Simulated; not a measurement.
**ZnO (zincite): what the settings do to the optical spectrum**

How far do the settings move the optical read-outs of ZnO (zincite)?

Program: an electronic-structure code. Level of theory: DFT, PBE, plane-wave PAW, default files, scalar-relativistic, independent-particle optical response without local fields. Results are calculated unless marked as measured.

## Step 1: Set-up

The structure is hexagonal, space group P6_3mc (No. 186). The conventional cell has a = 3.249 Å, b = 3.249 Å, c = 5.206 Å, α = 90.00°, β = 90.00°, γ = 120.00°. Zn has 4 O at 1.97 to 1.98 Å nearest. Nearest to O lie 4 Zn at 1.97 to 1.98 Å. Farther neighbours and most contacts between anions are not listed.

## Step 2: Spectrum

The spectrum is a sum over vertical transitions between filled and empty bands at the fixed density, so many empty bands are needed.

input.yaml

```yaml
crystal:
  lattice:
    - [3.249308, 0.0, 0.0]
    - [-1.624654, 2.8139832727, 0.0]
    - [0.0, 0.0, 5.205709]
  atoms:
    - { symbol: Zn, position: [0.6666666667, 0.3333333333, 0.0] }
    - { symbol: Zn, position: [0.3333333333, 0.6666666667, 0.5] }
    - { symbol: O, position: [0.3333333333, 0.6666666667, 0.87901] }
    - { symbol: O, position: [0.6666666667, 0.3333333333, 0.37901] }
kpoints:
  mp_grid: { grid: [8, 8, 5] }
scf:
  occupations: { method: fixed }
hamiltonian:
  xc: pbe
  pseudopotentials: { kind: paw }
output:
  optics:
    e_range: [0, 14]
    de: 0.05
    sigma: 0.1
    nscf_kmesh: { grid: [9, 9, 5] }
    bands: { spectra_wanted_up_to: 14 }
```

Command:

```console
$ dft run input.yaml --threads 4 --pin off --max-ram 8192MiB --backend cpu --events-out ev --progress --plain --runs-dir out
```

Numbers of over 12 decimals in the logs are rounded to 6 here.

Output:

```text
[...]
Crystal: 4 atoms, lattice volume = 47.598 Å³
Basis set: ecut = 420 eV, 941 PW (Γ)
Bands: 22, of which v1, the nominal top of the filled ones, is band 18 counted from 1 (17 counted from 0)
[...]
Space group: P63mc (ITA 186), of the structure as read, at distance tolerance 3.6e-5 Å
k-points: 30 of 320 (time reversal used)
[...]
preconditioner: auto → Resta (q_TF=auto, 2.604 Å⁻¹)  ε∞=7.5  [insulator: Δε(μ)=0.806 eV  Ē_g=12.692 eV  n_scr=22 (ndim 8)  ℏωp=32.3 eV  f_vac=0.035  ε∞_Penn≈7.5]
[...]
SCF 1 converged in 9 iterations: F = -7773.666217 eV  dr2 = 4.66e-12
[...]
SCF converged after 9 iterations
Free energy (F): -7773.666217 eV
[...]
Fermi energy:    7.222036 eV
[...]
(head of the table of spectra)
# eps_inf(xx yy zz) = 5.194266 5.194266 5.220842
# eps_inf_bands = all
# eps_inf_summed_bands(xx yy zz) = 5.005748 5.005748 5.025365
# eps_inf_completed(xx yy zz) = 5.194266 5.194266 5.220842
# k_sum = mesh_cells
# eps2_relative_error = 0.0005
# eps_inf_relative_error = 0.0044
# f_sum_n_eff(xx yy zz) = 12.267436 12.267436 12.014805 of n_electrons = 36.000000
# f_sum_n_eff_momentum_only(xx yy zz) = 10.885652 10.885652 10.648074
# n_bands = 35
# n_bands_set_by = photon_energy
# valid_up_to_ev = 24.007175
# evaluated_top_ev = 45.450000
# all_electron_strengths = true
# band_completion = completed
# lanczos_steps = 7
# wanted_up_to_ev = 14.000000
# change_inside_cells = 0.0002 (estimated)
```

Wall time 20 s (4 threads of Intel Xeon Platinum 8375C at 2.90GHz (Ice Lake), shared host); peak memory 0.79 GiB.

Read-outs, printed or worked out from the files:

- electronic dielectric constant ε∞, mean over x, y and z (by symmetry where fewer were run): 5.203
- absorption onset, first axis (α over 10⁴ cm⁻¹, or the direct gap if that lies higher): 0.8344 eV
- main peak of Im epsilon, first axis: 10.18 eV
- photocurrent from vertical transitions in a film 500 nm thick on a perfect mirror (two passes), AM1.5G, no front reflection, all carriers collected: 52.59 mA/cm²
- least direct gap on the mesh: 0.8044 eV
- bands summed: 35
- spectra valid up to: 24.01 eV
- program's estimate of the k-sum error in Im epsilon: 0.05 %
- electrons in the f-sum: 12.27

The Im ε has structure finer than the step of the table below, so its rows give means over 0.5 eV, whole bins alone (the curve runs from 0 to 14 eV). Peaks (eV: height): E ∥ x or y 6.60: 2.92, 10.20: 5.15, 11.95: 4.25, 12.60: 4.53; E ∥ z 6.65: 3.38, 9.00: 3.09, 10.80: 5.17, 12.05: 5.22.

Table of Im ε by photon energy; means over each step:

| photon energy (eV) | E ∥ x or y | E ∥ z |
| --- | --- | --- |
| 0.5 | 0.0127 | 0.00165 |
| 1.0 | 1.17 | 0.945 |
| 1.5 | 1.65 | 1.72 |
| 2.0 | 1.58 | 1.73 |
| 2.5 | 1.48 | 1.65 |
| 3.0 | 1.40 | 1.58 |
| 3.5 | 1.36 | 1.52 |
| 4.0 | 1.36 | 1.50 |
| 4.5 | 1.41 | 1.51 |
| 5.0 | 1.51 | 1.57 |
| 5.5 | 1.70 | 1.71 |
| 6.0 | 2.11 | 2.01 |
| 6.5 | 2.70 | 2.88 |
| 7.0 | 2.65 | 3.00 |
| 7.5 | 2.47 | 2.53 |
| 8.0 | 2.19 | 2.34 |
| 8.5 | 2.14 | 2.48 |
| 9.0 | 2.52 | 3.01 |
| 9.5 | 3.19 | 2.71 |
| 10.0 | 4.59 | 2.45 |
| 10.5 | 4.81 | 3.54 |
| 11.0 | 4.43 | 3.92 |
| 11.5 | 3.31 | 3.14 |
| 12.0 | 3.82 | 4.74 |
| 12.5 | 3.74 | 4.79 |
| 13.0 | 3.40 | 4.29 |
| 13.5 | 3.42 | 3.89 |

## Step 3: Scissors of 0.4 eV

A scissors shift moves all empty bands up rigidly, as a cheap stand-in for the quasiparticle correction.

input.yaml, as its differences from that of step 2:

```diff
@@ -22,2 +22,3 @@
     sigma: 0.1
+    scissors: 0.4
     nscf_kmesh: { grid: [9, 9, 5] }
```

Output:

```text
[...]
Crystal: 4 atoms, lattice volume = 47.598 Å³
Basis set: ecut = 420 eV, 941 PW (Γ)
Bands: 22, of which v1, the nominal top of the filled ones, is band 18 counted from 1 (17 counted from 0)
[...]
k-points: 30 of 320 (time reversal used)
[...]
SCF 1 converged in 9 iterations: F = -7773.666217 eV  dr2 = 4.66e-12
[...]
SCF converged after 9 iterations
Free energy (F): -7773.666217 eV
[...]
Fermi energy:    7.222036 eV
[...]
(head of the table of spectra)
# eps_inf(xx yy zz) = 4.801892 4.801892 4.838048
# eps_inf_bands = all
# eps_inf_summed_bands(xx yy zz) = 4.614939 4.614939 4.644222
# eps_inf_completed(xx yy zz) = 4.801892 4.801892 4.838048
# k_sum = mesh_cells
# eps2_relative_error = 0.0005
# eps_inf_relative_error = 0.0045
# f_sum_n_eff(xx yy zz) = 12.267436 12.267436 12.014805 of n_electrons = 36.000000
# f_sum_n_eff_momentum_only(xx yy zz) = 10.885652 10.885652 10.648074
# n_bands = 35
# n_bands_set_by = photon_energy
# valid_up_to_ev = 24.407175
# evaluated_top_ev = 45.850000
# all_electron_strengths = true
# band_completion = completed
# lanczos_steps = 7
# wanted_up_to_ev = 14.000000
# change_inside_cells = 0.0002 (estimated)
```

Wall time 21 s (4 threads); peak memory 0.78 GiB.

Numbers from this step:

* electronic dielectric constant ε∞, mean over x, y and z (by symmetry where fewer were run): 4.814
* absorption onset, first axis (α over 10⁴ cm⁻¹, or the direct gap if that lies higher): 1.204 eV
* main peak of Im epsilon, first axis: 10.58 eV
* photocurrent from vertical transitions in a film 500 nm thick on a perfect mirror (two passes), AM1.5G, no front reflection, all carriers collected: 38.80 mA/cm²
* least direct gap on the mesh: 1.204 eV
* spectra valid up to: 24.41 eV

The Im ε, E ∥ x or y has structure finer than the step of the table below, so its rows give means over 0.5 eV, whole bins alone (the curve runs from 0 to 14 eV). Peaks (eV: height): base run 6.60: 2.92, 10.20: 5.15, 11.95: 4.25, 12.60: 4.53; scissors of 0.4 eV 7.00: 2.92, 10.60: 5.15, 12.35: 4.25, 13.00: 4.53.

The runs together, line E ∥ x or y. Table of Im ε, E ∥ x or y by photon energy; means over each step:

| photon energy (eV) | base run | scissors of 0.4 eV |
| --- | --- | --- |
| 0.5 | 0.0127 | 0 |
| 1.0 | 1.17 | 0.0918 |
| 1.5 | 1.65 | 1.41 |
| 2.0 | 1.58 | 1.64 |
| 2.5 | 1.48 | 1.56 |
| 3.0 | 1.40 | 1.46 |
| 3.5 | 1.36 | 1.39 |
| 4.0 | 1.36 | 1.36 |
| 4.5 | 1.41 | 1.37 |
| 5.0 | 1.51 | 1.42 |
| 5.5 | 1.70 | 1.54 |
| 6.0 | 2.11 | 1.76 |
| 6.5 | 2.70 | 2.22 |
| 7.0 | 2.65 | 2.74 |
| 7.5 | 2.47 | 2.64 |
| 8.0 | 2.19 | 2.40 |
| 8.5 | 2.14 | 2.14 |
| 9.0 | 2.52 | 2.19 |
| 9.5 | 3.19 | 2.64 |
| 10.0 | 4.59 | 3.39 |
| 10.5 | 4.81 | 4.80 |
| 11.0 | 4.43 | 4.79 |
| 11.5 | 3.31 | 4.19 |
| 12.0 | 3.82 | 3.35 |
| 12.5 | 3.74 | 3.68 |
| 13.0 | 3.40 | 3.85 |
| 13.5 | 3.42 | 3.32 |

ε∞ goes from 5.20 to 4.81, the least direct gap goes from 0.804 to 1.20 eV, the onset goes from 0.834 to 1.20 eV and the main peak goes from 10.2 to 10.6 eV, at about the same cost.

## Step 4: Scissors of 0.8 eV

input.yaml, as its differences from that of step 3:

```diff
@@ -22,3 +22,3 @@
     sigma: 0.1
-    scissors: 0.4
+    scissors: 0.8
     nscf_kmesh: { grid: [9, 9, 5] }
```

Output:

```text
[...]
Crystal: 4 atoms, lattice volume = 47.598 Å³
Basis set: ecut = 420 eV, 941 PW (Γ)
Bands: 22, of which v1, the nominal top of the filled ones, is band 18 counted from 1 (17 counted from 0)
[...]
k-points: 30 of 320 (time reversal used)
[...]
SCF 1 converged in 9 iterations: F = -7773.666217 eV  dr2 = 4.66e-12
[...]
SCF converged after 9 iterations
Free energy (F): -7773.666217 eV
[...]
Fermi energy:    7.222036 eV
[...]
(head of the table of spectra)
# eps_inf(xx yy zz) = 4.517662 4.517662 4.555338
# eps_inf_bands = all
# eps_inf_summed_bands(xx yy zz) = 4.316979 4.316979 4.351615
# eps_inf_completed(xx yy zz) = 4.517662 4.517662 4.555338
# k_sum = mesh_cells
# eps2_relative_error = 0.0005
# eps_inf_relative_error = 0.0047
# f_sum_n_eff(xx yy zz) = 11.778051 11.778051 11.649046 of n_electrons = 36.000000
# f_sum_n_eff_momentum_only(xx yy zz) = 10.538458 10.538458 10.422917
# n_bands = 34
# n_bands_set_by = photon_energy
# valid_up_to_ev = 23.679747
# evaluated_top_ev = 45.400000
# all_electron_strengths = true
# band_completion = completed
# lanczos_steps = 7
# wanted_up_to_ev = 14.000000
# change_inside_cells = 0.0003 (estimated)
```

Wall time 20 s (4 threads); peak memory 0.78 GiB; 76 s of CPU time.

This step gave:

```
electronic dielectric constant ε∞, mean over x, y and z (by symmetry where fewer were run)                                                          : 4.530
absorption onset, first axis (α over 10⁴ cm⁻¹, or the direct gap if that lies higher)                                                               : 1.604 eV
main peak of Im epsilon, first axis                                                                                                                 : 10.98 eV
photocurrent from vertical transitions in a film 500 nm thick on a perfect mirror (two passes), AM1.5G, no front reflection, all carriers collected : 24.96 mA/cm²
least direct gap on the mesh                                                                                                                        : 1.604 eV
bands summed                                                                                                                                        : 34
spectra valid up to                                                                                                                                 : 23.68 eV
electrons in the f-sum                                                                                                                              : 11.78
```

The Im ε, E ∥ x or y has structure finer than the step of the table below, so its rows give means over 0.25 eV, whole bins alone (the curve runs from 0 to 14 eV). Peaks (eV: height): base run 6.600: 2.92, 10.200: 5.15, 11.950: 4.25, 12.600: 4.53; scissors of 0.8 eV 7.400: 2.92, 11.000: 5.15, 12.750: 4.25, 13.400: 4.53.

The runs together, line E ∥ x or y. The Im ε, E ∥ x or y by photon energy; means over each step:

| photon energy (eV) | base run | scissors of 0.8 eV |
| --- | --- | --- |
| 0.25 | 0 | 0 |
| 0.50 | 5.5e-4 | 0 |
| 0.75 | 0.267 | 0 |
| 1.00 | 1.29 | 0 |
| 1.25 | 1.62 | 5.8e-5 |
| 1.50 | 1.66 | 0.131 |
| 1.75 | 1.63 | 1.13 |
| 2.00 | 1.58 | 1.59 |
| 2.25 | 1.52 | 1.66 |
| 2.50 | 1.47 | 1.64 |
| 2.75 | 1.43 | 1.59 |
| 3.00 | 1.40 | 1.53 |
| 3.25 | 1.38 | 1.48 |
| 3.50 | 1.36 | 1.44 |
| 3.75 | 1.36 | 1.41 |
| 4.00 | 1.36 | 1.38 |
| 4.25 | 1.38 | 1.36 |
| 4.50 | 1.41 | 1.36 |
| 4.75 | 1.45 | 1.36 |
| 5.00 | 1.51 | 1.37 |
| 5.25 | 1.59 | 1.40 |
| 5.50 | 1.69 | 1.44 |
| 5.75 | 1.85 | 1.49 |
| 6.00 | 2.12 | 1.57 |
| 6.25 | 2.37 | 1.67 |
| 6.50 | 2.78 | 1.81 |
| 6.75 | 2.71 | 2.06 |
| 7.00 | 2.63 | 2.33 |
| 7.25 | 2.65 | 2.70 |
| 7.50 | 2.46 | 2.77 |
| 7.75 | 2.31 | 2.61 |
| 8.00 | 2.19 | 2.67 |
| 8.25 | 2.08 | 2.50 |
| 8.50 | 2.12 | 2.34 |
| 8.75 | 2.28 | 2.21 |
| 9.00 | 2.50 | 2.10 |
| 9.25 | 2.86 | 2.10 |
| 9.50 | 3.15 | 2.25 |
| 9.75 | 3.74 | 2.44 |
| 10.00 | 4.65 | 2.78 |
| 10.25 | 5.01 | 3.09 |
| 10.50 | 4.75 | 3.58 |
| 10.75 | 4.81 | 4.46 |
| 11.00 | 4.40 | 5.05 |
| 11.25 | 3.86 | 4.78 |
| 11.50 | 3.18 | 4.82 |
| 11.75 | 3.59 | 4.45 |
| 12.00 | 4.03 | 4.05 |
| 12.25 | 3.21 | 3.24 |
| 12.50 | 3.89 | 3.42 |
| 12.75 | 3.86 | 4.10 |
| 13.00 | 3.42 | 3.34 |
| 13.25 | 3.21 | 3.61 |
| 13.50 | 3.43 | 4.04 |
| 13.75 | 3.52 | 3.47 |

ε∞ goes from 5.20 to 4.53, the least direct gap goes from 0.804 to 1.60 eV, the onset goes from 0.834 to 1.60 eV and the main peak goes from 10.2 to 11.0 eV, at about the same cost.

## Step 5: Scissors of 1.2 eV

The gap is opened by hand; the transitions move up and the static response falls.

input.yaml, as its differences from that of step 4:

```diff
@@ -22,3 +22,3 @@
     sigma: 0.1
-    scissors: 0.8
+    scissors: 1.2
     nscf_kmesh: { grid: [9, 9, 5] }
```

Output:

```text
[...]
Crystal: 4 atoms, lattice volume = 47.598 Å³
Basis set: ecut = 420 eV, 941 PW (Γ)
Bands: 22, of which v1, the nominal top of the filled ones, is band 18 counted from 1 (17 counted from 0)
[...]
k-points: 30 of 320 (time reversal used)
[...]
SCF 1 converged in 9 iterations: F = -7773.666217 eV  dr2 = 4.66e-12
[...]
SCF converged after 9 iterations
Free energy (F): -7773.666217 eV
[...]
Fermi energy:    7.222036 eV
[...]
(head of the table of spectra)
# eps_inf(xx yy zz) = 4.294233 4.294233 4.331076
# eps_inf_bands = all
# eps_inf_summed_bands(xx yy zz) = 4.095255 4.095255 4.129094
# eps_inf_completed(xx yy zz) = 4.294233 4.294233 4.331076
# k_sum = mesh_cells
# eps2_relative_error = 0.0004
# eps_inf_relative_error = 0.0048
# f_sum_n_eff(xx yy zz) = 11.778051 11.778051 11.649046 of n_electrons = 36.000000
# f_sum_n_eff_momentum_only(xx yy zz) = 10.538458 10.538458 10.422917
# n_bands = 34
# n_bands_set_by = photon_energy
# valid_up_to_ev = 24.079747
# evaluated_top_ev = 45.800000
# all_electron_strengths = true
# band_completion = completed
# lanczos_steps = 7
# wanted_up_to_ev = 14.000000
# change_inside_cells = 0.0003 (estimated)
```

Wall time 20 s (4 threads); peak memory 0.77 GiB; 76 s of CPU time.

This step gave:

```
electronic dielectric constant ε∞, mean over x, y and z (by symmetry where fewer were run)                                                          : 4.307
absorption onset, first axis (α over 10⁴ cm⁻¹, or the direct gap if that lies higher)                                                               : 2.004 eV
main peak of Im epsilon, first axis                                                                                                                 : 11.38 eV
photocurrent from vertical transitions in a film 500 nm thick on a perfect mirror (two passes), AM1.5G, no front reflection, all carriers collected : 14.34 mA/cm²
least direct gap on the mesh                                                                                                                        : 2.004 eV
spectra valid up to                                                                                                                                 : 24.08 eV
program's estimate of the k-sum error in Im epsilon                                                                                                 : 0.04 %
```

The Im ε, E ∥ x or y has structure finer than the step of the table below, so its rows give means over 0.5 eV, whole bins alone (the curve runs from 0 to 14 eV). Peaks (eV: height): base run 6.60: 2.92, 10.20: 5.15, 11.95: 4.25, 12.60: 4.53; scissors of 1.2 eV 7.80: 2.92, 11.40: 5.15, 13.15: 4.25, 13.80: 4.53.

The runs together, line E ∥ x or y. Table of Im ε, E ∥ x or y by photon energy; means over each step:

| photon energy (eV) | base run | scissors of 1.2 eV |
| --- | --- | --- |
| 0.5 | 0.0127 | 0 |
| 1.0 | 1.17 | 0 |
| 1.5 | 1.65 | 0 |
| 2.0 | 1.58 | 0.554 |
| 2.5 | 1.48 | 1.61 |
| 3.0 | 1.40 | 1.62 |
| 3.5 | 1.36 | 1.51 |
| 4.0 | 1.36 | 1.43 |
| 4.5 | 1.41 | 1.37 |
| 5.0 | 1.51 | 1.36 |
| 5.5 | 1.70 | 1.39 |
| 6.0 | 2.11 | 1.46 |
| 6.5 | 2.70 | 1.61 |
| 7.0 | 2.65 | 1.91 |
| 7.5 | 2.47 | 2.48 |
| 8.0 | 2.19 | 2.70 |
| 8.5 | 2.14 | 2.60 |
| 9.0 | 2.52 | 2.29 |
| 9.5 | 3.19 | 2.10 |
| 10.0 | 4.59 | 2.33 |
| 10.5 | 4.81 | 2.90 |
| 11.0 | 4.43 | 3.93 |
| 11.5 | 3.31 | 4.93 |
| 12.0 | 3.82 | 4.65 |
| 12.5 | 3.74 | 3.71 |
| 13.0 | 3.40 | 3.72 |
| 13.5 | 3.42 | 3.45 |

ε∞ goes from 5.20 to 4.31, the least direct gap goes from 0.804 to 2.00 eV, the onset goes from 0.834 to 2.00 eV and the main peak goes from 10.2 to 11.4 eV, at about the same cost.

## Step 6: Scissors of 1.6 eV

input.yaml, as its differences from that of step 5:

```diff
@@ -22,3 +22,3 @@
     sigma: 0.1
-    scissors: 1.2
+    scissors: 1.6
     nscf_kmesh: { grid: [9, 9, 5] }
```

Output:

```text
[...]
Crystal: 4 atoms, lattice volume = 47.598 Å³
Basis set: ecut = 420 eV, 941 PW (Γ)
Bands: 22, of which v1, the nominal top of the filled ones, is band 18 counted from 1 (17 counted from 0)
[...]
k-points: 30 of 320 (time reversal used)
[...]
SCF 1 converged in 9 iterations: F = -7773.666217 eV  dr2 = 4.66e-12
[...]
SCF converged after 9 iterations
Free energy (F): -7773.666217 eV
[...]
Fermi energy:    7.222036 eV
[...]
(head of the table of spectra)
# eps_inf(xx yy zz) = 4.110612 4.110612 4.145798
# eps_inf_bands = all
# eps_inf_summed_bands(xx yy zz) = 3.899916 3.899916 3.936660
# eps_inf_completed(xx yy zz) = 4.110612 4.110612 4.145798
# k_sum = mesh_cells
# eps2_relative_error = 0.0004
# eps_inf_relative_error = 0.0042
# f_sum_n_eff(xx yy zz) = 11.361186 11.361186 11.378823 of n_electrons = 36.000000
# f_sum_n_eff_momentum_only(xx yy zz) = 10.221972 10.221972 10.252004
# n_bands = 33
# n_bands_set_by = photon_energy
# valid_up_to_ev = 22.586977
# evaluated_top_ev = 45.650000
# all_electron_strengths = true
# band_completion = completed
# lanczos_steps = 8
# wanted_up_to_ev = 14.000000
# change_inside_cells = 0.0003 (estimated)
```

The job ended after 19 s (4 threads; peak memory 0.79 GiB; 75 s of CPU time).

Read-outs, printed or worked out from the files:

| Item | Value |
| --- | --- |
| electronic dielectric constant ε∞, mean over x, y and z (by symmetry where fewer were run) | 4.122 |
| absorption onset, first axis (α over 10⁴ cm⁻¹, or the direct gap if that lies higher) | 2.404 eV |
| main peak of Im epsilon, first axis | 11.78 eV |
| photocurrent from vertical transitions in a film 500 nm thick on a perfect mirror (two passes), AM1.5G, no front reflection, all carriers collected | 7.395 mA/cm² |
| least direct gap on the mesh | 2.404 eV |
| bands summed | 33 |
| spectra valid up to | 22.59 eV |
| electrons in the f-sum | 11.36 |

The Im ε, E ∥ x or y has structure finer than the step of the table below, so its rows give means over 0.5 eV, whole bins alone (the curve runs from 0 to 14 eV). Peaks (eV: height): base run 6.60: 2.92, 10.20: 5.15, 11.95: 4.25, 12.60: 4.53; scissors of 1.6 eV 8.20: 2.92, 11.80: 5.15, 13.55: 4.25.

The runs together, line E ∥ x or y. Im ε, E ∥ x or y against photon energy; means over each step:

| photon energy (eV) | base run | scissors of 1.6 eV |
| --- | --- | --- |
| 0.5 | 0.0127 | 0 |
| 1.0 | 1.17 | 0 |
| 1.5 | 1.65 | 0 |
| 2.0 | 1.58 | 4.9e-4 |
| 2.5 | 1.48 | 0.857 |
| 3.0 | 1.40 | 1.64 |
| 3.5 | 1.36 | 1.60 |
| 4.0 | 1.36 | 1.49 |
| 4.5 | 1.41 | 1.41 |
| 5.0 | 1.51 | 1.37 |
| 5.5 | 1.70 | 1.36 |
| 6.0 | 2.11 | 1.40 |
| 6.5 | 2.70 | 1.48 |
| 7.0 | 2.65 | 1.65 |
| 7.5 | 2.47 | 2.01 |
| 8.0 | 2.19 | 2.61 |
| 8.5 | 2.14 | 2.66 |
| 9.0 | 2.52 | 2.54 |
| 9.5 | 3.19 | 2.24 |
| 10.0 | 4.59 | 2.11 |
| 10.5 | 4.81 | 2.41 |
| 11.0 | 4.43 | 3.04 |
| 11.5 | 3.31 | 4.28 |
| 12.0 | 3.82 | 4.86 |
| 12.5 | 3.74 | 4.59 |
| 13.0 | 3.40 | 3.46 |
| 13.5 | 3.42 | 3.83 |

ε∞ goes from 5.20 to 4.12, the least direct gap goes from 0.804 to 2.40 eV, the onset goes from 0.834 to 2.40 eV and the main peak goes from 10.2 to 11.8 eV, at about the same cost.

(Continued in part 2 of 2.)

[Logs are printed without paths, hosts, clocks, repeated set-up lines and the standing remarks that a program may print on its own settings, such as how far it seeks lower states.]

[Hosts, paths, dates, database ids (printed as entryN), source tags and the programs' standing remarks are cut or masked in the printed files.]
